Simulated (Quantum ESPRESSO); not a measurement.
**RbFeF4 with and without spin polarisation**

Aim: the moments that RbFeF4 holds when they start parallel.

Method: PBE with U = 2.7 eV on Fe d (ortho-atomic projectors); plane waves with GBRV 1.5 PBE potentials, no spin-orbit coupling, in Quantum ESPRESSO 7.5.

This is a report of a sequence of runs, with most program output left out.

**1. The starting structure**

Symmetry: P4/mmm, No. 123, tetragonal system. Conventional cell: a = 3.894 Å, b = 3.894 Å, c = 6.378 Å, α = 90.00°, β = 90.00°, γ = 90.00°. Rb has 8 F at 3.05 Å nearest. Nearest to Fe lie 6 F at 1.89 to 1.95 Å. F has 1 Fe at 1.89 Å and 4 Rb at 3.05 Å nearest. Nearest to F lie 2 Fe at 1.95 Å. Farther neighbours and most contacts between anions are not listed.

The cell comes from Materials Project 2023-11-01, a database of computed structures, and need not be the stable phase.

**2. Run 1 (ferro +)**

The signs are those of the starting moments on the seeded atoms, the atoms that are given a moment.

pw.in

```
&CONTROL
  calculation = 'scf'
  prefix = 'pwscf'
  outdir = './tmp'
  pseudo_dir = './pseudo'
  disk_io = 'nowf'
  tprnfor = .true.
  tstress = .true.
/
&SYSTEM
  ibrav = 0
  nat = 6
  ntyp = 3
  ecutwfc = 40
  ecutrho = 280
  nbnd = 39
  occupations = 'smearing'
  smearing = 'fd'
  degauss = 0.00999582
  nspin = 2
  starting_magnetization(1) = 0
  starting_magnetization(2) = 0.25
  starting_magnetization(3) = 0
/
&ELECTRONS
  conv_thr = 1.2d-08
  electron_maxstep = 150
  mixing_beta = 0.3
/
ATOMIC_SPECIES
Rb     85.4678 rb_pbe_v1.uspp.F.UPF
Fe     55.8450 fe_pbe_v1.5.uspp.F.UPF
F      18.9984 f_pbe_v1.4.uspp.F.UPF
CELL_PARAMETERS angstrom
   3.8940647850    0.0000000000    0.0000000000
   0.0000000000    3.8940647850    0.0000000000
   0.0000000000    0.0000000000    6.3780843400
ATOMIC_POSITIONS crystal
Rb      0.0000000000    0.0000000000    0.0000000000
Fe      0.5000000000    0.5000000000    0.5000000000
F       0.5000000000    0.5000000000    0.7959481200
F       0.5000000000    0.5000000000    0.2040518800
F       0.5000000000    0.0000000000    0.5000000000
F       0.0000000000    0.5000000000    0.5000000000
K_POINTS automatic
6 6 6 0 0 0
HUBBARD {ortho-atomic}
U Fe-3d 2.7000
```

Launch:

```console
$ OMP_NUM_THREADS=1 mpirun -n 2 pw.x -nk 2 -in pw.in > pw.out
```

It took 86 s on 2 MPI ranks of Arm Neoverse V2, shared host; peak memory 0.5 GiB.

Spin moment in the atom's sphere by atom:

| atom | spin moment in the atom's sphere (μB) |
| --- | --- |
| Rb1 | 0.00 |
| Fe2 | 3.98 |
| F3 | 0.13 |
| F4 | 0.13 |
| F5 | 0.15 |
| F6 | 0.15 |

Read from the output:

```yaml
smearing_term_ts: 9.69e-4 eV
pressure: 3.693 GPa
magnetization: 4.999 μB
absolute_magnetization: 5.019 μB
final_state: ferromagnetic
```

**3. Run 2 (no spin polarisation)**

pw.in, as its differences from that of step 2:

```diff
@@ -15,3 +15,3 @@
   ecutrho = 280
-  nbnd = 39
+  nbnd = 37
   occupations = 'smearing'
@@ -19,6 +19,2 @@
   degauss = 0.00999582
-  nspin = 2
-  starting_magnetization(1) = 0
-  starting_magnetization(2) = 0.25
-  starting_magnetization(3) = 0
 /
```

Wall time 44 s (2 MPI ranks); peak memory 0.39 GiB; 88 s of CPU time.

Numbers from this step:

```yaml
smearing_term_ts: 0.2964 eV
pressure: -4.540 GPa
final_state: non-magnetic (no spin polarisation)
```

**4. An input with a fault**

One input was spoiled on purpose, to see how the program answers.

pw.in, as its differences from that of step 3:

```diff
@@ -15,3 +15,3 @@
   ecutrho = 280
-  nbnd = 37
+  nbnd = 39
   occupations = 'smearing'
@@ -19,2 +19,6 @@
   degauss = 0.00999582
+  nspin = 2
+  starting_magnetization(1) = 0
+  starting_magnetization(2) = 0.25
+  starting_magnetization(3) = 0
 /
@@ -22,3 +26,3 @@
   conv_thr = 1.2d-08
-  electron_maxstep = 150
+  electron_maxstep = 50
   mixing_beta = 0.3
@@ -26,3 +30,3 @@
 ATOMIC_SPECIES
-Rb     85.4678 rb_pbe_v1.uspp.F.UPF
+Rb     85.4678 missing.upf
 Fe     55.8450 fe_pbe_v1.5.uspp.F.UPF
```

Wall time 0.5 s (2 MPI ranks); peak memory 0.05 GiB.

The program refused the input before any cycle.

The program's message: “readpp (1): file ./pseudo/missing.upf not found”

The fault put into the input: a potential file that isn't there.

**5. Ranking**

An order is kept where moments of 0.15 μB or more survive with the typed signs; meshes match where a doubled cell samples the same k points as the first cell.

Orders:

| start | final state | typed order kept | energy over the lowest (meV a seeded atom) | largest site moment (μB) | net moment (μB a cell of the first run) | mesh matched | CPU time (s) |
| --- | --- | --- | --- | --- | --- | --- | --- |
| ferro + | ferromagnetic | yes | 0 | 3.982 | 4.999 | yes | 171.6 |
| no spin polarisation | non-magnetic | - | 2517 | 0 | 0 | yes | 87.74 |

**6. The lowest state again, with its states saved**

pw.in, as its differences from that of step 4:

```diff
@@ -5,3 +5,3 @@
   pseudo_dir = './pseudo'
-  disk_io = 'nowf'
+  disk_io = 'low'
   tprnfor = .true.
@@ -11,2 +11,3 @@
   ibrav = 0
+  celldm(1) = 8
   nat = 6
@@ -15,3 +16,3 @@
   ecutrho = 280
-  nbnd = 39
+  nbnd = 43
   occupations = 'smearing'
@@ -26,3 +27,3 @@
   conv_thr = 1.2d-08
-  electron_maxstep = 50
+  electron_maxstep = 150
   mixing_beta = 0.3
@@ -30,9 +31,9 @@
 ATOMIC_SPECIES
-Rb     85.4678 missing.upf
+Rb     85.4678 rb_pbe_v1.uspp.F.UPF
 Fe     55.8450 fe_pbe_v1.5.uspp.F.UPF
 F      18.9984 f_pbe_v1.4.uspp.F.UPF
-CELL_PARAMETERS angstrom
-   3.8940647850    0.0000000000    0.0000000000
-   0.0000000000    3.8940647850    0.0000000000
-   0.0000000000    0.0000000000    6.3780843400
+CELL_PARAMETERS alat
+   0.9198394944000    0.0000000000000    0.0000000000000
+   0.0000000000000    0.9198394944000    0.0000000000000
+   0.0000000000000    0.0000000000000    1.5066040752956
 ATOMIC_POSITIONS crystal
```

Wall time 90 s (2 MPI ranks); peak memory 0.41 GiB.

Numbers from this step:

| Property | Result |
| --- | --- |
| smearing term TS | 9.69e-4 eV |
| pressure | 3.694 GPa |
| magnetization | 4.999 μB |
| absolute magnetization | 5.019 μB |
| final state | ferromagnetic |
| largest moment | 3.982 μB |

**7. Löwdin moments**

projwfc.x projects the saved states on orthogonalised atomic orbitals of the pseudopotential files.

Wall time 2.2 s (2 MPI ranks); peak memory 0.15 GiB.

| atom | moment in the sphere (μB) | Löwdin moment (μB) | Löwdin charge (e) |
| --- | --- | --- | --- |
| Rb1 | 0.002 | 0.002 | 8.614 |
| Fe2 | 3.982 | 4.394 | 14.956 |
| F3 | 0.132 | 0.144 | 7.351 |
| F4 | 0.132 | 0.144 | 7.351 |
| F5 | 0.153 | 0.159 | 7.321 |
| F6 | 0.153 | 0.159 | 7.321 |

**8. Occupations of the corrected shells in the lowest state**

Occupations of the Hubbard shells:

| block | type | shell | spin | electrons | occupation numbers |
| --- | --- | --- | --- | --- | --- |
| 2 | Fe | 3d | up | 4.991 | 0.997 0.997 0.999 0.999 0.999 |
| 2 | Fe | 3d | down | 0.6376 | 0.071 0.094 0.094 0.153 0.225 |

**9. What came out**

```
state found                              : ferromagnetic (from ferro +)
largest site moment                      : 3.98 μB
state without moments (under the same U) : 2517 meV a seeded atom higher
```

In words: Under a U the spinless run pays the Hubbard penalty of a partly filled shell, so its energy overstates what forming the moments gains. The largest moment reads 3.98 μB in the sphere and 4.39 μB by Löwdin projection; a site moment hangs on how space is shared out. No opposed start was run, so this says nothing of the order that the crystal takes. Energies are free energies at an electronic temperature of 1580 K, which lowers moments and differences where the moments are itinerant. In another run degenerate orbitals of a corrected shell are partly filled, so under the U its energy may be too high.

[Logs and program files are shortened in this print: banners, set-up blocks, solver, clock and traceback lines can be left out without a mark of their own.]

[Logs are printed without paths, hosts, clocks, repeated set-up lines and the standing remarks that a program may print on its own settings, such as how far it seeks lower states.]

[Hosts, paths, dates, database ids (printed as entryN), source tags and the programs' standing remarks are cut or masked in the printed files.]

[Where a cell is said to come from a database of computed structures, the database is the Materials Project.]
